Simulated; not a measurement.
## The substitutional impurity Co_Li in LiF (Fm-3m) at charge 0

Wanted: the geometry of Co_Li at charge 0 in LiF (Fm-3m), and the states that it brings. We take a cell of 54 host atoms with 1 Li taken out and 1 Co put in.

Method: plane-wave PAW DFT, PBEsol; relaxation and single points of a defect supercell.

## Step 1: The structure

The cell holds 54 atoms: 26 Li, 27 F and 1 Co. Its edges and angles: a = 8.499 Å, b = 8.499 Å, c = 8.499 Å, α = 60.0°, β = 60.0°, γ = 60.0°. It derives from LiF (space group Fm-3m). Nearest the centre at fractional (0.667, 0.667, 0.333): Co51 at 0.00 Å, F28 at 2.00 Å, F34 at 2.00 Å, F32 at 2.00 Å, F44 at 2.00 Å, F46 at 2.00 Å, F50 at 2.00 Å, Li13 at 2.83 Å.

The host's dielectric constants go in as inputs: 2.09 for the electrons alone, 9.46 with the ions, from a response run on this crystal (DFPT, PBEsol) at that run's own cell.

The cell's shortest repeat is 8.5 Å.

The total moment is held at 2 μB.

## Step 2: Relaxing the atoms, PBEsol

Each atom starts 0.05 Å or so off its site in a random direction: a symmetric start keeps its symmetry, and would miss off-centre moves and Jahn–Teller distortions. Forces are taken at one point at (¼, ¼, ¼). The moment is locked at 2 μB to get this spin state; other moments, where tried, are runs of their own.

Input file q0_M2.relax/input.yaml:

```yaml
crystal:
  lattice:
    - [0.0, 6.00988155, 6.00988155]
    - [6.00988155, 0.0, 6.00988155]
    - [6.00988155, 6.00988155, 0.0]
  atoms:
    - { symbol: Li, position: [0.0, 0.0, 0.0] }
    - { symbol: F, position: [0.16666667, 0.16666667, 0.16666667] }
    - { symbol: Li, position: [0.0, 0.0, 0.33333333] }
    - { symbol: F, position: [0.16666667, 0.16666667, 0.5] }
    - { symbol: Li, position: [0.0, 0.0, 0.66666667] }
    - { symbol: F, position: [0.16666667, 0.16666667, 0.83333333] }
    - { symbol: Li, position: [0.0, 0.33333333, 0.0] }
    - { symbol: F, position: [0.16666667, 0.5, 0.16666667] }
    - { symbol: Li, position: [0.0, 0.33333333, 0.33333333] }
    - { symbol: F, position: [0.16666667, 0.5, 0.5] }
    - { symbol: Li, position: [0.0, 0.33333333, 0.66666667] }
    - { symbol: F, position: [0.16666667, 0.5, 0.83333333] }
    - { symbol: Li, position: [0.0, 0.66666667, 0.0] }
    - { symbol: F, position: [0.16666667, 0.83333333, 0.16666667] }
    - { symbol: Li, position: [0.0, 0.66666667, 0.33333333] }
    - { symbol: F, position: [0.16666667, 0.83333333, 0.5] }
    - { symbol: Li, position: [0.0, 0.66666667, 0.66666667] }
    - { symbol: F, position: [0.16666667, 0.83333333, 0.83333333] }
    - { symbol: Li, position: [0.33333333, 0.0, 0.0] }
    - { symbol: F, position: [0.5, 0.16666667, 0.16666667] }
    - { symbol: Li, position: [0.33333333, 0.0, 0.33333333] }
    - { symbol: F, position: [0.5, 0.16666667, 0.5] }
    - { symbol: Li, position: [0.33333333, 0.0, 0.66666667] }
    - { symbol: F, position: [0.5, 0.16666667, 0.83333333] }
    - { symbol: Li, position: [0.33333333, 0.33333333, 0.0] }
    - { symbol: F, position: [0.5, 0.5, 0.16666667] }
    - { symbol: Li, position: [0.33333333, 0.33333333, 0.33333333] }
    - { symbol: F, position: [0.5, 0.5, 0.5] }
    - { symbol: Li, position: [0.33333333, 0.33333333, 0.66666667] }
    - { symbol: F, position: [0.5, 0.5, 0.83333333] }
    - { symbol: Li, position: [0.33333333, 0.66666667, 0.0] }
    - { symbol: F, position: [0.5, 0.83333333, 0.16666667] }
    - { symbol: Li, position: [0.33333333, 0.66666667, 0.33333333] }
    - { symbol: F, position: [0.5, 0.83333333, 0.5] }
    - { symbol: Li, position: [0.33333333, 0.66666667, 0.66666667] }
    - { symbol: F, position: [0.5, 0.83333333, 0.83333333] }
    - { symbol: Li, position: [0.66666667, 0.0, 0.0] }
    - { symbol: F, position: [0.83333333, 0.16666667, 0.16666667] }
    - { symbol: Li, position: [0.66666667, 0.0, 0.33333333] }
    - { symbol: F, position: [0.83333333, 0.16666667, 0.5] }
    - { symbol: Li, position: [0.66666667, 0.0, 0.66666667] }
    - { symbol: F, position: [0.83333333, 0.16666667, 0.83333333] }
    - { symbol: Li, position: [0.66666667, 0.33333333, 0.0] }
    - { symbol: F, position: [0.83333333, 0.5, 0.16666667] }
    - { symbol: Li, position: [0.66666667, 0.33333333, 0.33333333] }
    - { symbol: F, position: [0.83333333, 0.5, 0.5] }
    - { symbol: Li, position: [0.66666667, 0.33333333, 0.66666667] }
    - { symbol: F, position: [0.83333333, 0.5, 0.83333333] }
    - { symbol: Li, position: [0.66666667, 0.66666667, 0.0] }
    - { symbol: F, position: [0.83333333, 0.83333333, 0.16666667] }
    - { symbol: Co, position: [0.66666667, 0.66666667, 0.33333333], spin: 2.0 }
    - { symbol: F, position: [0.83333333, 0.83333333, 0.5] }
    - { symbol: Li, position: [0.66666667, 0.66666667, 0.66666667] }
    - { symbol: F, position: [0.83333333, 0.83333333, 0.83333333] }
  host:
    repeats: [3, 3, 3]
    atoms:
      - { symbol: Li, position: [0.0, 0.0, 0.0] }
      - { symbol: F, position: [0.5, 0.5, 0.5] }
basis:
  ecutwfc: 420
  xc_grid: 2
hamiltonian:
  xc: pbesol
  pseudopotentials: { kind: paw, paw: { folder: soft_1 }, xc_functional: pbe }
kpoints:
  mp_grid: { grid: [1, 1, 1], shift: [0.25, 0.25, 0.25] }
magnetization:
  spin_polarized: true
  initial_magnetization: 2
  spin_locking: { lock_magnetization: hard }
scf:
  occupations: { method: fixed }
  max_iter: 80
output:
  forces: true
  charged_corrections:
    epsilon: 2.09
    static_epsilon: 9.46
    defect_position: [0.666667, 0.666667, 0.333333]
relax:
  f_tol: 0.02
  max_steps: 80
  random_displacement: { amplitude: 0.05, seed: 2316 }
checkpoint:
  write: "../q0_M2.relax.run"
  compress: false
  write_wavefunctions: true
  write_every: 100000
```

The run is started by

```sh
dft run input.yaml --threads 4 --pin off --max-ram 7536MiB --backend cpu --events-out ev --progress --plain --runs-dir out
```

Numbers of over 12 decimals in the logs are rounded to 6 here.

Output:

```text
[... repeated set-up lines and file paths are left out, and long positions are rounded to six places ...]
Engine: dft, aarch64-unknown-linux-gnu
Pseudopotentials: kind: paw
Pseudopotential: Li, paw, valence charge 3, recommended cutoff 420 eV (normal), soft_1/Li.paw
Pseudopotential: F, paw, valence charge 7, recommended cutoff 420 eV (normal), soft_1/F.paw
Pseudopotential: Co, paw, valence charge 17, recommended cutoff 420 eV (normal), soft_1/Co.paw
Functional definition: PBEsol
  exchange = pbesol_x
  correlation = pbesol_c
Crystal: 54 atoms, lattice volume = 434.138 Å³
Basis set: ecut = 420 eV, 8441 PW (Γ), exchange–correlation on 120×120×120 points (8 copies of the dense FFT grid, shifted against one another)
Bands: 197, of which v1, the nominal top of the filled ones, is band 142 counted from 1 (141 counted from 0)
Symmetry: 1 space group operations
k-points: 1
Non-local potential: Li, projectors of the file, l = 0: 3, l = 1: 2, l = 2: 1
Non-local potential: F, projectors of the file, l = 0: 2, l = 1: 2, l = 2: 1
Non-local potential: Co, projectors of the file, l = 0: 3, l = 1: 2, l = 2: 3, l = 3: 1
PAW form: soft (Blöchl's): semilocal exchange-correlation on the pseudo side does not see the compensation charge
PAW frozen core: F, regenerated for the run's functional, and the local potential with it (the file was generated under x = pbe(κ = 0.804, μ = 0.219515), c = pbe(β = 0.066725))
PAW frozen core: Co, regenerated for the run's functional, and the local potential with it (the file was generated under x = pbe(κ = 0.804, μ = 0.219515), c = pbe(β = 0.066725))
PAW one-centre angular grid: Li, 110 points (default); XC on 64 Gauss nodes
PAW one-centre angular grid: F, 110 points (default); XC on 64 Gauss nodes
PAW one-centre angular grid: Co, 590 points (default); XC on 64 Gauss nodes
Initial density: superposition of atomic densities (chi_scale 0.1, normalization cell, long waves kept (reshape's long-wave potential 0.79 eV rms))
Starting moments: Σ|m| = 2 μB on 1 of 54 sites
Initial wavefunctions: pseudopotential atomic-orbital guess
Functional: x = pbesol(κ = 0.804, μ = 0.123457), c = pbesol(β = 0.046)
SCF iter   1: F=—  HF=-32120.957454 eV  |F-HF|=—  |Δ(HF+E_count)|=         —  Δρ=1.71e-1 (↑8.74e-2 ↓1.71e-1)  dr2=2.63e2  dr2_m=7.88e0  M=2.000 μB ∫|m|=2.128 μB  β_m=0.30  ethr=3.10e-3  ⟨swp⟩=5.0  Hψ=1350  notcnv=0  defer=100
preconditioner: auto → Resta (q_TF=auto, 2.542 Å⁻¹)  ε∞=2.9  [insulator: Δε(μ)=0.128 eV  Ē_g=19.419 eV  n_scr=112 (ndim 8)  ℏωp=26.7 eV  f_vac=0.000  ε∞_Penn≈2.9]
spin=Collinear: Resta preconditioning applied to the charge; magnetization (m = ρ↑ − ρ↓) channel mixes plain (no charge-response kernel on spin).
SCF iter   2: F=—  HF=-32062.067449 eV  |F-HF|=—  |Δ(HF+E_count)|=    5.89e1  Δρ=2.97e-2 (↑2.85e-2 ↓2.97e-2)  dr2=1.05e1  dr2_m=6.53e-1  M=2.000 μB ∫|m|=2.101 μB  β_m=0.31  ethr=3.10e-3  ⟨swp⟩=4.0  Hψ=1012  notcnv=0  defer=105
SCF iter   3: F=—  HF=-32060.154717 eV  |F-HF|=—  |Δ(HF+E_count)|=    1.91e0  Δρ=2.02e-2 (↑2.02e-2 ↓2.02e-2)  dr2=4.25e0  dr2_m=4.39e-1  M=2.000 μB ∫|m|=2.104 μB  β_m=0.53  ethr=3.10e-3  ⟨swp⟩=2.0  Hψ=422  notcnv=0  defer=106
SCF iter   4: F=—  HF=-32060.123876 eV  |F-HF|=—  |Δ(HF+E_count)|=   3.08e-2  Δρ=8.60e-3 (↑4.76e-3 ↓8.60e-3)  dr2=3.58e-1  dr2_m=3.71e-2  M=2.000 μB ∫|m|=2.110 μB  β_m=0.63  ethr=1.50e-3  ⟨swp⟩=2.5  Hψ=708  notcnv=0  defer=99
SCF iter   5: F=—  HF=-32060.339769 eV  |F-HF|=—  |Δ(HF+E_count)|=   2.16e-1  Δρ=5.09e-3 (↑2.55e-3 ↓5.09e-3)  dr2=1.52e-1  dr2_m=1.10e-2  M=2.000 μB ∫|m|=2.112 μB  β_m=0.73  ethr=1.26e-4  ⟨swp⟩=2.5  Hψ=700  notcnv=0  defer=106
SCF iter   6: F=—  HF=-32060.344596 eV  |F-HF|=—  |Δ(HF+E_count)|=   4.83e-3  Δρ=1.54e-3 (↑1.54e-3 ↓1.02e-3)  dr2=8.43e-3  dr2_m=3.47e-3  M=2.000 μB ∫|m|=2.106 μB  β_m=0.63  ethr=5.34e-5  ⟨swp⟩=3.0  Hψ=698  notcnv=0  defer=106
SCF iter   7: F=—  HF=-32060.344737 eV  |F-HF|=—  |Δ(HF+E_count)|=   1.41e-4  Δρ=5.78e-4 (↑5.78e-4 ↓5.53e-4)  dr2=1.05e-3  dr2_m=1.03e-3  M=2.000 μB ∫|m|=2.106 μB  β_m=0.81  ethr=2.97e-6  ⟨swp⟩=2.5  Hψ=586  notcnv=0  defer=106
SCF iter   8: F=—  HF=-32060.345943 eV  |F-HF|=—  |Δ(HF+E_count)|=   1.21e-3  Δρ=2.93e-4 (↑2.93e-4 ↓2.85e-4)  dr2=8.09e-4  dr2_m=3.25e-5  M=2.000 μB ∫|m|=2.105 μB  β_m=0.69  ethr=3.71e-7  ⟨swp⟩=2.0  Hψ=585  notcnv=0  defer=106
SCF iter   9: F=—  HF=-32060.345760 eV  |F-HF|=—  |Δ(HF+E_count)|=   1.83e-4  Δρ=3.48e-5 (↑2.91e-5 ↓3.48e-5)  dr2=1.51e-5  dr2_m=1.31e-6  M=2.000 μB ∫|m|=2.105 μB  β_m=0.84  ethr=2.85e-7  ⟨swp⟩=3.0  Hψ=508  notcnv=0  defer=106
SCF iter  10: F=-32060.345760 eV  HF=-32060.345764 eV  |F-HF|=3.93e-6  |Δ(HF+E_count)|=   4.05e-6  Δρ=2.56e-5 (↑1.37e-5 ↓2.56e-5)  dr2=4.93e-6  dr2_m=2.13e-7  M=2.000 μB ∫|m|=2.105 μB  ethr=3.52e-9  ⟨swp⟩=4.0  Hψ=978  notcnv=0
SCF 1 converged in 10 iterations: F = -32060.345760 eV  dr2 = 4.93e-6
  greatest PAW one-centre occupation: 1.005 electrons in one spin orbital (limit 2), on the Co atom at site 50 (counted from 0), in its partial waves of l = 1
relax step   1: F+E_penalty+E_count = -32060.34576017 eV  Δ(F+E_penalty+E_count) = +0.000e0 eV  max|allowed force component| = 1.365e0 eV/Å  Δτ_max = 0.0000 Å  (10 SCF iters, dr2 threshold 1.00e-5 eV, accepted)
[... the SCF cycles and remarks between the steps are left out from here to the last step ...]
relax step   2: F+E_penalty+E_count = -32060.69716502 eV  Δ(F+E_penalty+E_count) = -3.514e-1 eV  max|allowed force component| = 7.192e-1 eV/Å  Δτ_max = 0.0446 Å  (5 SCF iters, dr2 threshold 1.00e-4 eV, accepted)
relax step   3: F+E_penalty+E_count = -32060.91526157 eV  Δ(F+E_penalty+E_count) = -2.181e-1 eV  max|allowed force component| = 4.677e-2 eV/Å  Δτ_max = 0.0629 Å  (6 SCF iters, dr2 threshold 3.23e-5 eV, accepted)
SCF iter   1: F=—  HF=-32060.915281 eV  |F-HF|=—  |Δ(HF+E_count)|=         —  Δρ=2.48e-4 (↑2.33e-4 ↓2.48e-4)  dr2=3.45e-4  dr2_m=4.88e-6  M=2.000 μB ∫|m|=2.101 μB  β_m=0.30  ethr=3.85e-6  ⟨swp⟩=4.0  Hψ=718  notcnv=0  defer=106
SCF iter   2: F=—  HF=-32060.915313 eV  |F-HF|=—  |Δ(HF+E_count)|=   3.15e-5  Δρ=1.76e-4 (↑1.64e-4 ↓1.76e-4)  dr2=1.79e-4  dr2_m=2.49e-6  M=2.000 μB ∫|m|=2.101 μB  β_m=0.63  ethr=1.21e-7  ⟨swp⟩=2.0  Hψ=420  notcnv=0  defer=103
SCF iter   3: F=—  HF=-32060.915382 eV  |F-HF|=—  |Δ(HF+E_count)|=   6.94e-5  Δρ=8.30e-5 (↑8.30e-5 ↓7.56e-5)  dr2=7.01e-5  dr2_m=2.22e-7  M=2.000 μB ∫|m|=2.101 μB  β_m=0.51  ethr=6.32e-8  ⟨swp⟩=2.0  Hψ=583  notcnv=0  defer=97
SCF iter   4: F=—  HF=-32060.915947 eV  |F-HF|=—  |Δ(HF+E_count)|=   5.65e-4  Δρ=1.65e-5 (↑1.36e-5 ↓1.65e-5)  dr2=1.82e-6  dr2_m=3.41e-8  M=2.000 μB ∫|m|=2.101 μB  β_m=0.63  ethr=2.47e-8  ⟨swp⟩=2.0  Hψ=583  notcnv=0  defer=97
SCF iter   5: F=—  HF=-32060.915947 eV  |F-HF|=—  |Δ(HF+E_count)|=   6.41e-7  Δρ=6.53e-6 (↑5.63e-6 ↓6.53e-6)  dr2=3.04e-7  dr2_m=5.87e-9  M=2.000 μB ∫|m|=2.101 μB  β_m=0.65  ethr=6.42e-10  ⟨swp⟩=2.0  Hψ=579  notcnv=0  defer=97
SCF iter   6: F=-32060.915948 eV  HF=-32060.915947 eV  |F-HF|=1.11e-8  |Δ(HF+E_count)|=   1.24e-7  Δρ=1.53e-6 (↑1.15e-6 ↓1.53e-6)  dr2=1.46e-8  dr2_m=9.70e-10  M=2.000 μB ∫|m|=2.101 μB  ethr=3.52e-11  ⟨swp⟩=3.0  Hψ=970  notcnv=0
SCF 4 converged in 6 iterations: F = -32060.915948 eV  dr2 = 1.46e-8
relax step   4: F+E_penalty+E_count = -32060.91594750 eV  Δ(F+E_penalty+E_count) = -6.859e-4 eV  max|allowed force component| = 1.610e-3 eV/Å  Δτ_max = 0.0050 Å  (6 SCF iters, accepted)
NSCF: frozen V_eff on 1 k-points
the band table was solved once a step of the walk had ended and its energy, with any forces and stress, was formed, with the checks that follow a solve (1882 applications of the Hamiltonian). They found nothing against the state; [...]
SCF converged after 6 iterations
Stability checked in part: among states of this total moment the steps that led to this state did not find it unstable. No probe was made; neither looks for a lower state of another moment (fixed_total_moment; see scf.lower_state_search)
Magnetization: 2.0000 μB (143.0000 up, 141.0000 down)
Absolute magnetization: 2.0974 μB (∫|ρ↑−ρ↓|, with the PAW one-centre terms)
Spin contamination: 0.0055 ħ² per cell (⟨S²⟩ above its minimum at these occupations)
Per-site moments (μB) at R_I (Å): [(0.000676498, 0.788962), (0.000308713, 0.822136), (-6.064864783337241e-6, 0.825397), [... 51 left out ...]
Free energy (F): -32060.915948 eV
Harris-Foulkes:  -32060.915947 eV  (|F-HF|=1.11e-8)
Internal energy: -32060.915948 eV  (E = F + TS)
E sigma→0 (E₀):  -32060.915948 eV
Fermi energy:    7.649857 (↑ 6.600736, ↓ 7.649857) eV
--- Per-component energies (eV) ---
  E_band       = -3382.387011
  E_kinetic    = 6105.115400
  E_local      = -21582.004515  (includes V_loc(G=0)·N_el)
  E_nonlocal   = 2319.581820
  E_hartree    = 7928.838397
  E_xc         = -2396.763353
  E_vxc        = -3096.219506  (∫ρ·V_xc dr)
  E_paw        = -7501.411144  (= ΣΔE_a)
  E_vpaw       = -2986.565214  (= ΣTr[D̂ρ^β])
  E_aug_tail   = 0.026114  (compensation charges beyond the density's cutoff)
  E_ewald      = -16935.633039
  E_core_change = 1.334371  (= ΣΔE_core)
  E_smearing   = -0.000000  (= −TS)
  E_closure    = -0.000000  (closes the sum)
  Σ components = -32060.915948   (vs F -32060.915948, Δ=0.00e0)
--- Forces (eV/Å), atoms counted from 1 ---
  atom   1  Li     0.00017286     0.00042153     0.00067469
  atom   2  F     -0.00006457     0.00020497    -0.00031019
  [... 25 atoms left out ...]
  atom  28  F     -0.00074238    -0.00070244     0.00123665
  [... 3 atoms left out ...]
  atom  32  F     -0.00070165     0.00107289    -0.00075739
  [... 1 atom left out ...]
  atom  34  F     -0.00080842     0.00121336     0.00118692
  atom  35  Li     0.00025951     0.00018836    -0.00071996
  [... 8 atoms left out ...]
  atom  44  F      0.00159346    -0.00160952    -0.00121468
  [... 1 atom left out ...]
  atom  46  F      0.00128696    -0.00106259     0.00092539
  atom  47  Li     0.00013912     0.00024321    -0.00066453
  [... 2 atoms left out ...]
  atom  50  F      0.00070167     0.00117980    -0.00080635
  atom  51  Co    -0.00002217     0.00010780     0.00014652
  [... 1 atom left out ...]
  atom  53  Li     0.00096471     0.00102722     0.00060533
  [... 1 atom left out ...]
  max |Σ_I F_I| component: 5.20e-5 eV/Å
--- Band table (eV) ---
  k-point 0 ↑: bands = ["-86.8997", "-50.4226", "-50.4224", "-50.4197", [... 189 left out ...] "18.8548", "18.8555", "19.0051", "19.3883"]
  k-point 0 ↓: bands = ["-84.6820", "-48.2532", "-48.2528", "-48.2528", [... 189 left out ...] "18.8707", "18.8737", "19.0526", "19.4069"]
--- Relaxed structure (4 steps of the walk, 4 accepted, 0 SCFs on fresh bases) ---
  F+E_penalty+E_count = -32060.91594750 eV   max|allowed force component| = 1.610e-3 eV/Å
  atoms:
    - { symbol: Li, position: [0.002308, 0.001181, -0.001368] }
    - { symbol: F, position: [0.167248, 0.166108, 0.167020] }
    [... 25 atoms left out ...]
    - { symbol: F, position: [0.491285, 0.490142, 0.509488] }
    [... 3 atoms left out ...]
    - { symbol: F, position: [0.491282, 0.841881, 0.157765] }
    [... 1 atom left out ...]
    - { symbol: F, position: [0.491440, 0.842048, 0.509671] }
    - { symbol: Li, position: [0.332187, 0.666114, 0.668754] }
    [... 8 atoms left out ...]
    - { symbol: F, position: [0.843065, 0.490115, 0.157773] }
    [... 1 atom left out ...]
    - { symbol: F, position: [0.843217, 0.490291, 0.509664] }
    - { symbol: Li, position: [0.667260, 0.331049, 0.668749] }
    [... 2 atoms left out ...]
    - { symbol: F, position: [0.843181, 0.842060, 0.157945] }
    - { symbol: Co, position: [0.667247, 0.666090, 0.333716] }
    [... 1 atom left out ...]
    - { symbol: Li, position: [0.667268, 0.666111, 0.668751] }
    [... 1 atom left out ...]
```

Wall time 40 s (4 threads of Arm Neoverse V1, shared host); peak memory 1.3 GiB; 2.5 min of CPU time.

Step by step:

| step | energy less that of the first step (eV) | largest force component (eV/Å) |
| --- | --- | --- |
| 1 | 0.0000 | 1.3652 |
| 2 | -0.3514 | 0.7192 |
| 3 | -0.5695 | 0.0468 |
| 4 | -0.5702 | 0.0016 |

The atoms that moved most (Å, from the sites as typed, ahead of the random displacement, the mean shift of all atoms taken out):

| atom | dx | dy | dz | length |
| --- | --- | --- | --- | --- |
| F44 | -0.112 | -0.001 | -0.001 | 0.112 |
| F32 | -0.001 | -0.112 | -0.001 | 0.112 |
| F46 | 0.001 | 0.112 | 0.001 | 0.112 |
| F28 | -0.001 | -0.001 | -0.112 | 0.112 |
| F50 | 0.001 | 0.001 | 0.112 | 0.112 |
| F34 | 0.112 | 0.001 | 0.001 | 0.112 |
| Li11 | 0.000 | 0.021 | 0.000 | 0.021 |
| Li7 | -0.021 | 0.000 | 0.000 | 0.021 |

The largest force component ends at 0.0016 eV/Å, within the tolerance of 0.02 eV/Å. The energy fell by 0.57 eV, counted from the randomly displaced start.

Neighbours of Co51 at the end:

```
atom  distance (Å)
 F50         2.115
 F28         2.115
 F34         2.115
 F32         2.115
 F44         2.115
 F46         2.115
Li13         2.847
Li47         2.848
Li35         2.848
Li49         2.848
Li33         2.848
Li45         2.848
Li37         2.848
Li53         2.848
 Li9         2.848
Li21         2.848
```

(Part 1 of 2 ends here.)

[Logs are printed without paths, hosts, clocks, repeated set-up lines and the standing remarks that a program may print on its own settings, such as how far it seeks lower states.]

[Hosts, paths, dates, database ids (printed as entryN), source tags and the programs' standing remarks are cut or masked in the printed files.]

[A defect's name tells the site on which it was built; relaxed atoms can leave that site.]

[For some hosts the program warned that the k-mesh of the response run may be too coarse for force constants and the static dielectric constant; such warnings are not shown here.]
